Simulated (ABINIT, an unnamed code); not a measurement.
**PbI2 (P-3m1): Raman and infrared activity**

Aim: Raman and infrared lines of PbI2 (P-3m1).

Program: ABINIT 10.8.3. Level of theory: DFT LDA, scalar-relativistic, plane waves, HGH norm-conserving pseudopotentials. Results are calculated unless marked as measured.

This is a report of a sequence of runs, with most program output left out.

In doubt: the program warns that the response may not be converged on this k-mesh (step 8), which bears on the force constants and all frequencies.

## Step 1: Starting point

It takes space group P-3m1 (No. 164, trigonal). Conventional cell: a = 4.465 Å, b = 4.465 Å, c = 6.790 Å, α = 90.00°, β = 90.00°, γ = 120.00°. Nearest to Pb lie 6 I at 3.18 Å. I has 3 Pb at 3.18 Å nearest. Farther neighbours and most contacts between anions are not listed.

Structure file:

```cif
data_structure
_symmetry_space_group_name_H-M 'P 1'
_symmetry_Int_Tables_number 1
_cell_length_a 4.4650
_cell_length_b 4.4650
_cell_length_c 6.7898
_cell_angle_alpha 90.000
_cell_angle_beta 90.000
_cell_angle_gamma 120.000
_cell_volume 117.23
loop_
_atom_site_label
_atom_site_type_symbol
_atom_site_fract_x
_atom_site_fract_y
_atom_site_fract_z
_atom_site_occupancy
Pb1 Pb 0.00000 0.00000 0.00000 1
I2 I 0.33333 0.66667 0.27469 1
I3 I 0.66667 0.33333 0.72531 1
```

## Step 2: Relaxation

The harmonic expansion needs vanishing forces, and a free crystal bears no stress, so cell and atoms are brought to rest. Stress is more sensitive to the basis than forces are: the last 3 Ha under the cutoff are smoothed with ecutsm, and the cutoff is raised above that of the later runs.

The starting cell comes from a relaxation made beforehand in the unnamed code (LDA, PseudoDojo NC).

Input file relax.abi:

```
# relaxation
ionmov 2
optcell 2
dilatmx 1.08
ntime 40
tolmxf 1.0d-05
tolvrs 1.0d-14
prtwf 0
prtden 0
chksymtnons 0

# basis, mesh and filling
ecut 26.0
ecutsm 3.0
ixc 7
ngkpt 6 6 4
nshiftk 1
shiftk 0.0 0.0 0.0
istwfk *1
occopt 1
nband 9
nstep 100
diemac 9.0
prtebands 0
prtgsr 0

# cell and atoms
acell 8.437605132 8.437605132 12.83089025
rprim 
    1.0 0.0 0.0
    -0.5 0.8660254038 0.0
    0.0 0.0 1.0
ntypat 2
znucl 82 53
natom 3
typat 1 2 2
xred 
    0.0 0.0 0.0
    1/3 2/3 0.2746939146
    2/3 1/3 0.7253060854
pp_dirpath "./pseudo"
pseudos "Pb.hgh, I.hgh"
```

Run with:

```sh
$ OMP_NUM_THREADS=1 mpirun -n 4 abinit relax.abi > relax.log
```

On 4 MPI ranks of Arm Neoverse V2, shared host.

The steps of the relaxation:

```tsv
step	energy less that of the first step (eV)	largest force (eV/Å)	volume (Å³)
1	0.0000	0.0635	117.23
2	-0.0003	0.0563	117.12
3	-0.0012	0.0026	116.32
4	-0.0012	0.0033	116.33
5	-0.0012	0.0050	116.38
6	-0.0012	0.0062	116.43
7	-0.0012	0.0057	116.49
8	-0.0012	0.0030	116.52
9	-0.0012	0.0005	116.50
10	-0.0012	0.0002	116.48
```

```tsv
conventional cell, symmetrised	before	after	change
a (Å)	4.465	4.451	-0.3 %
b (Å)	4.465	4.451	-0.3 %
c (Å)	6.790	6.790	+0.0 %
volume (Å³/atom)	39.08	38.83	-0.6 %
```

The relaxed structure:

```xyz
3
Lattice="4.4508 0.0000 0.0000 -2.2254 3.8545 0.0000 0.0000 0.0000 6.7899" Properties=species:S:1:pos:R:3 pbc="T T T"
Pb    0.0000    0.0000    0.0000
I     0.0000    2.5697    1.8568
I     2.2254    1.2848    4.9331
```

Read from the output:

```yaml
volume_per_atom: 38.83 Å³
pressure: -7.54e-4 GPa
```

The volume changes by -0.6 % from the cell with which this run began.

## Step 3: Self-consistent run for the response

First-order wavefunctions inherit every error of the ground state, hence the very tight tolvrs. The mesh is shifted off Γ, since shifted meshes converge sums over the zone faster.

Input file gs.abi:

```
# ground state
tolvrs 1.0d-16
prtden 1
prtwf 1

# basis, mesh and filling
ecut 20.0
ixc 7
ngkpt 6 6 4
nshiftk 1
shiftk 0.0 0.0 0.5
istwfk *1
occopt 1
nband 9
nstep 100
diemac 9.0
prtebands 0
prtgsr 0

# cell and atoms
acell 8.410769173 8.410769173 12.8310897
rprim 
    1.0 0.0 0.0
    -0.5 0.8660254038 0.0
    0.0 0.0 1.0
ntypat 2
znucl 82 53
natom 3
typat 1 2 2
xred 
    0.0 0.0 0.0
    1/3 2/3 0.2734647174
    2/3 1/3 0.7265352826
pp_dirpath "./pseudo"
pseudos "Pb.hgh, I.hgh"
```

Run with:

```sh
$ OMP_NUM_THREADS=1 mpirun -n 4 abinit gs.abi > gs.log
```

Read from the output:

```
pressure : -0.1658 GPa
```

The cell stands at -0.17 GPa: the relaxation ran with a smoothed and higher cutoff and on another k mesh.

## Step 4: The gap at rest

Empty bands on the ground state's density check that the gap assumed so far is there in this cell.

Input file gap.abi:

```
# empty bands on the ground state's density
iscf -2
getden_filepath "gso_DEN"
tolwfr 1.0d-12
nbdbuf 2
prtwf 0

# basis, mesh and filling
ecut 20.0
ixc 7
ngkpt 6 6 4
nshiftk 1
shiftk 0.0 0.0 0.0
istwfk *1
occopt 1
nband 13
nstep 100
diemac 9.0
prtebands 0
prtgsr 0

# cell and atoms
acell 8.410769173 8.410769173 12.8310897
rprim 
    1.0 0.0 0.0
    -0.5 0.8660254038 0.0
    0.0 0.0 1.0
ntypat 2
znucl 82 53
natom 3
typat 1 2 2
xred 
    0.0 0.0 0.0
    1/3 2/3 0.2734647174
    2/3 1/3 0.7265352826
pp_dirpath "./pseudo"
pseudos "Pb.hgh, I.hgh"
```

Run with:

```sh
$ OMP_NUM_THREADS=1 mpirun -n 4 abinit gap.abi > gap.log
```

Numbers from this step:

| Item | Value |
| --- | --- |
| gap on the k-mesh | 1.914 eV |

In this cell the gap on the mesh is 1.9 eV, direct, so fixed occupations hold.

## Step 5: Zone-centre response

The derivative of the wavefunctions by k comes first, since the response to a field is built on it; then the field and the displacements that symmetry doesn't supply are solved at q = 0. By the 2n+1 theorem the first-order wavefunctions also give third derivatives: Raman tensors and the non-linear susceptibility.

It reads the wavefunctions written in step 3.

Input file dfpt_gamma.abi:

```
ndtset 3

# common to the responses
getwfk_filepath "gso_WFK"
kptopt 2
nqpt 1
qpt 0.0 0.0 0.0
asr 0
chneut 0

# d/dk
rfelfd1 2
rfdir1 1 1 1
iscf1 -3
tolwfr1 1.0d-20

# displacements, field
rfphon2 1
rfatpol2 1 3
rfdir2 1 1 1
rfelfd2 3
getddk2 1
tolvrs2 1.0d-10
prepanl2 1
prtden2 1

# third order
optdriver3 5
getden_filepath3 "gso_DEN"
get1den3 2
get1wf3 2
getddk3 1
d3e_pert1_elfd3 1
d3e_pert1_phon3 1
d3e_pert1_atpol3 1 3
d3e_pert1_dir3 1 1 1
d3e_pert2_elfd3 1
d3e_pert2_dir3 1 1 1
d3e_pert3_elfd3 1
d3e_pert3_dir3 1 1 1
usepead3 1
tolvrs3 1.0d-10

# basis, mesh and filling
ecut 20.0
ixc 7
ngkpt 6 6 4
nshiftk 1
shiftk 0.0 0.0 0.5
istwfk *1
occopt 1
nband 9
nstep 100
diemac 9.0
prtebands 0
prtgsr 0

# cell and atoms
acell 8.410769173 8.410769173 12.8310897
rprim 
    1.0 0.0 0.0
    -0.5 0.8660254038 0.0
    0.0 0.0 1.0
ntypat 2
znucl 82 53
natom 3
typat 1 2 2
xred 
    0.0 0.0 0.0
    1/3 2/3 0.2734647174
    2/3 1/3 0.7265352826
pp_dirpath "./pseudo"
pseudos "Pb.hgh, I.hgh"
```

Run with:

```sh
$ OMP_NUM_THREADS=1 mpirun -n 4 abinit dfpt_gamma.abi > dfpt_gamma.log
```

Numbers from this step:

* miss of the charge sum rule: 0.01647 e
* largest acoustic frequency at the zone centre before the sum rule: 0.28 cm⁻¹
* highest optical zone-centre mode (no LO-TO term): 116.5 cm⁻¹
* lowest optical zone-centre mode: 64.01 cm⁻¹
* mean high-frequency dielectric constant: 7.079
* largest Born charge in size (third of the trace): 3.459 e

Born charge (rows field, columns displacement), before the sum rule (e), principal values of the symmetric part by kind of site:

```tsv
atom	atoms with these values	low	middle	high	mean
Pb1	1	2.03	4.17	4.17	3.46
I2	2	-2.10	-2.10	-1.01	-1.73
```

In full for Pb1:

```
4.17 0.00 0.00
0.00 4.17 0.00
0.00 0.00 2.03
```

High-frequency dielectric tensor:

```
7.59 0.00 0.00
0.00 7.59 0.00
0.00 0.00 6.05
```

The acoustic modes at Γ come out as far as 0.3 cm⁻¹ from zero, where they should vanish, a small numerical error; the Born charges miss their sum rule by 0.016 e, which is good.

## Step 6: Zone-centre analysis

anaddb reads the merged derivatives, imposes the acoustic sum rule and charge neutrality, and adds the LO-TO term along chosen directions.

Input file anaddb.abi:

```
ddb_filepath "gamma_DDB"
output_file "anaddb.abo"
outdata_prefix "anaddb"
asr 1
chneut 1
enunit 2
eivec 1
nph1l 1
qph1l 0.0 0.0 0.0 1.0
dieflag 1
nph2l 3
qph2l 
    1.0 0.0 0.0 0.0
    0.0 0.0 1.0 0.0
    1.0 1.0 1.0 0.0
nlflag 1
ramansr 1
alphon 1
prtmbm 1
```

Input file mrgddb.in:

```
gamma_DDB
merged
3
dfpt_gammao_DS2_DDB
dfpt_gammao_DS3_DDB
gso_DDB
```

Run with:

```sh
$ mrgddb < mrgddb.in > mrgddb.log
$ OMP_NUM_THREADS=1 anaddb anaddb.abi > anaddb.log
```

Hardware: 1 thread.

Numbers from this step:

| Quantity | Value |
| --- | --- |
| mean static dielectric constant | 17.98 |
| highest mode moved by the LO-TO term | 126.8 cm⁻¹ |

No LO-TO term; unit eigenvectors of the mass-weighted matrix, from anaddb's displacements. Modes at Γ, with each element's share of the kinetic energy:

```tsv
mode	frequency (cm⁻¹)	Pb %	I %
1	0.0	45	55
2	0.0	45	55
3	0.0	45	55
4	64.0	55	45
5	64.0	55	45
6	80.8	0	100
7	80.8	0	100
8	97.3	0	100
9	116.4	55	45
```

Displacements in mode 4 (64.0 cm⁻¹), the largest set to 1:
```
Pb1  0.00 -1.00  0.00
I2   0.00  0.82  0.00
I3   0.00  0.82  0.00
```

Displacements in mode 6 (80.8 cm⁻¹), the largest set to 1:
```
Pb1  0.00  0.00  0.00
I2   0.00 -1.00  0.00
I3   0.00  1.00  0.00
```

From anaddb's Raman susceptibilities, degenerate modes summed; transverse modes, the longitudinal lines of polar modes are not listed. Lines of the Raman spectrum (strongest = 100):

```tsv
position (cm⁻¹)	lines merged	Raman activity (Å⁴/amu), powder, relative
64	2	0.0
81	2	10
97	1	100
116	1	0.0
```

Static dielectric tensor (ions relaxed, fixed cell):

```
23.38  0.00  0.00
 0.00 23.38  0.00
 0.00  0.00  7.18
```

The rule moves no optical mode by more than 0.1 cm⁻¹.

## Step 7: Sum rules set otherwise (asr 0)

Without the rule the raw error of the acoustic modes shows.

Edit anaddb.abi of step 6 so:

```diff
@@ -3,4 +3,4 @@
 outdata_prefix "anaddb"
-asr 1
-chneut 1
+asr 0
+chneut 0
 enunit 2
```

mrgddb.in is that of step 6.

Numbers from this step:

| Quantity | Value |
| --- | --- |
| mean static dielectric constant | 17.99 |

Zone-centre frequencies as printed; negative means imaginary. Modes:

```tsv
mode	frequency (cm⁻¹)
1	0.05
2	0.28
3	0.28
4	64.01
5	64.01
6	80.82
7	80.82
8	97.27
9	116.5
```

## Step 8: Cross-check with the unnamed code

The same cell goes through another code, with its own cutoff. The potentials differ. Its k mesh is centred on Γ.

This step: DFT LDA, scalar-relativistic, plane waves, PseudoDojo norm-conserving pseudopotentials (unnamed code).

Input file input.yaml:

```yaml
crystal:
  lattice:
    - [4.4507873725, 0.0, 0.0]
    - [-2.2253936863, 3.8544949315, 0.0]
    - [0.0, 0.0, 6.7899202608]
  atoms:
    - { symbol: Pb, position: [0.0, 0.0, 0.0] }
    - { symbol: I, position: [0.3333333333, 0.6666666667, 0.2734647174] }
    - { symbol: I, position: [0.6666666667, 0.3333333333, 0.7265352826] }
kpoints:
  mp_grid: { grid: [6, 6, 4] }
hamiltonian:
  xc: lda
  pseudopotentials: { kind: nc, accuracy: standard }
scf:
  occupations: { method: fixed }
output:
  eigenvalues: true
phonons:
  method: dfpt
  dielectric: true
  rigid_motions: translations
  raman: true
```

Run with:

```sh
$ dft run input.yaml --threads 4 --pin off --max-ram 16384MiB --backend cpu --events-out ev --progress --plain --runs-dir out
```

Run time: 9.2 min. Hardware: 4 threads; peak memory 3.7 GiB.

Read from the output:

```
gap on the k-mesh                                : 1.910 eV
sum-rule residual before enforcement             : 2.83e-4 eV/Å²
miss of the charge sum rule                      : 0.002302 e
estimated error of the dielectric tensor         : 0.02824
estimated error of the Born charges              : 0.03205 e
highest optical zone-centre mode (no LO-TO term) : 117.9 cm⁻¹
lowest optical zone-centre mode                  : 68.95 cm⁻¹
mean high-frequency dielectric constant          : 7.034
largest Born charge in size (third of the trace) : 3.404 e
mean static dielectric constant                  : 16.14
highest mode moved by the LO-TO term             : 127.9 cm⁻¹
```

Transverse modes. Lines of the infrared spectrum (strongest = 100):

```tsv
position (cm⁻¹)	label	IR intensity ((D/Å)²/amu), degenerate modes summed, relative
69	Eu	100
82	Eg	0.0
98	A1g	0.0
118	A2u	12
```

Activity x (w_L - w)^4 (n + 1)/w, 532 nm, 300 K. Raman lines, with heights relative to the strongest:

```tsv
position (cm⁻¹)	label	Stokes intensity, strongest 100
69	Eu	0.0
82	Eg	14
98	A1g	100
118	A2u	0.0
```

The log warns that the force constants on this k mesh are to be taken as unconverged.

## Step 9: The two compared: ABINIT HGH and the unnamed code, PseudoDojo

Numbers from this step:

* root-mean-square difference: 3.09 cm⁻¹
* largest difference: 4.94 cm⁻¹

Frequencies side by side, by row:

```tsv
q (reciprocal lattice)	mode	ABINIT HGH (cm⁻¹)	unnamed code, PseudoDojo (cm⁻¹)
0 0 0	1	0	0
0 0 0	2	0	0
0 0 0	3	0	0
0 0 0	4	64.01	68.95
0 0 0	5	64.01	68.95
0 0 0	6	80.82	82.43
0 0 0	7	80.82	82.43
0 0 0	8	97.27	98.33
0 0 0	9	116.5	117.9
```

The two runs side by side. Further quantities:

```tsv
quantity	ABINIT HGH	unnamed code, PseudoDojo
mean ε∞	7.079	7.034
largest Born charge in size (e; the first before, the second after the charge sum rule)	3.459	3.404
summed Raman activity (Å⁴/amu)	415.1	460
```

At the zone centre the largest difference (acoustic modes at Γ apart) is 4 % of the highest mode, but 8 % of the mode at 64 cm⁻¹ on which it sits; the summed Raman activity differs by 9.8 %.

## Step 10: Summary of results

```
space group after relaxation                                           : P-3m1
volume per atom                                                        : 38.8 Å³
highest optical zone-centre mode (no LO-TO term)                       : 116.5 cm⁻¹
lowest optical zone-centre mode                                        : 64.0 cm⁻¹
highest mode moved by the LO-TO term                                   : 126.8 cm⁻¹
mean high-frequency dielectric constant                                : 7.08
largest Born charge in size (third of the trace)                       : 3.46 e
mean static dielectric constant                                        : 18.0
imaginary optical modes at the zone centre (no q mesh in this session) : none
largest difference from the unnamed code, PseudoDojo                             : 4.94 cm⁻¹
```

**Reading.** The largest Raman activity of PbI2 (P-3m1) lies at 97 cm⁻¹. At the LDA level the optical modes of PbI2 (P-3m1) at the zone centre (no LO-TO term) run from 64 to 116 cm⁻¹. Along the directions run, the highest mode that the macroscopic field moves lies at 127 cm⁻¹. Lattice motion raises the mean dielectric constant from 7.079 to 17.98. The Raman intensities rest on static tensors of the transverse modes; green light lies near or above this gap, where resonance changes them. The Born charge of I is -1.734 e against a formal charge of -1: displacements drive charge along the bonds, a mark of mixed ionic and covalent bonding and of large LO-TO splittings. ABINIT HGH and the unnamed code, PseudoDojo differ by 3.1 cm⁻¹ in the root mean square and by 4.9 cm⁻¹ at most, 4.2 % of the highest mode compared (acoustic modes at Γ left out); the two use different potentials, and the cell was not relaxed for the second set. These are harmonic frequencies at zero temperature: anharmonic shifts and linewidths and thermal expansion are left out. Spin-orbit coupling is left out, which can matter for the heavy elements here. The HGH files keep few electrons and have no core correction, which is cheap but rough for Pb. The unnamed code's log warns that force constants on this k mesh are to be taken as unconverged.

[Host names and launcher messages were left out of these logs when they were recorded.]

[Logs are printed without paths, hosts, clocks, repeated set-up lines and the standing remarks that a program may print on its own settings, such as how far it seeks lower states.]

[Hosts, paths, dates, database ids (printed as entryN), source tags and the programs' standing remarks are cut or masked in the printed files.]
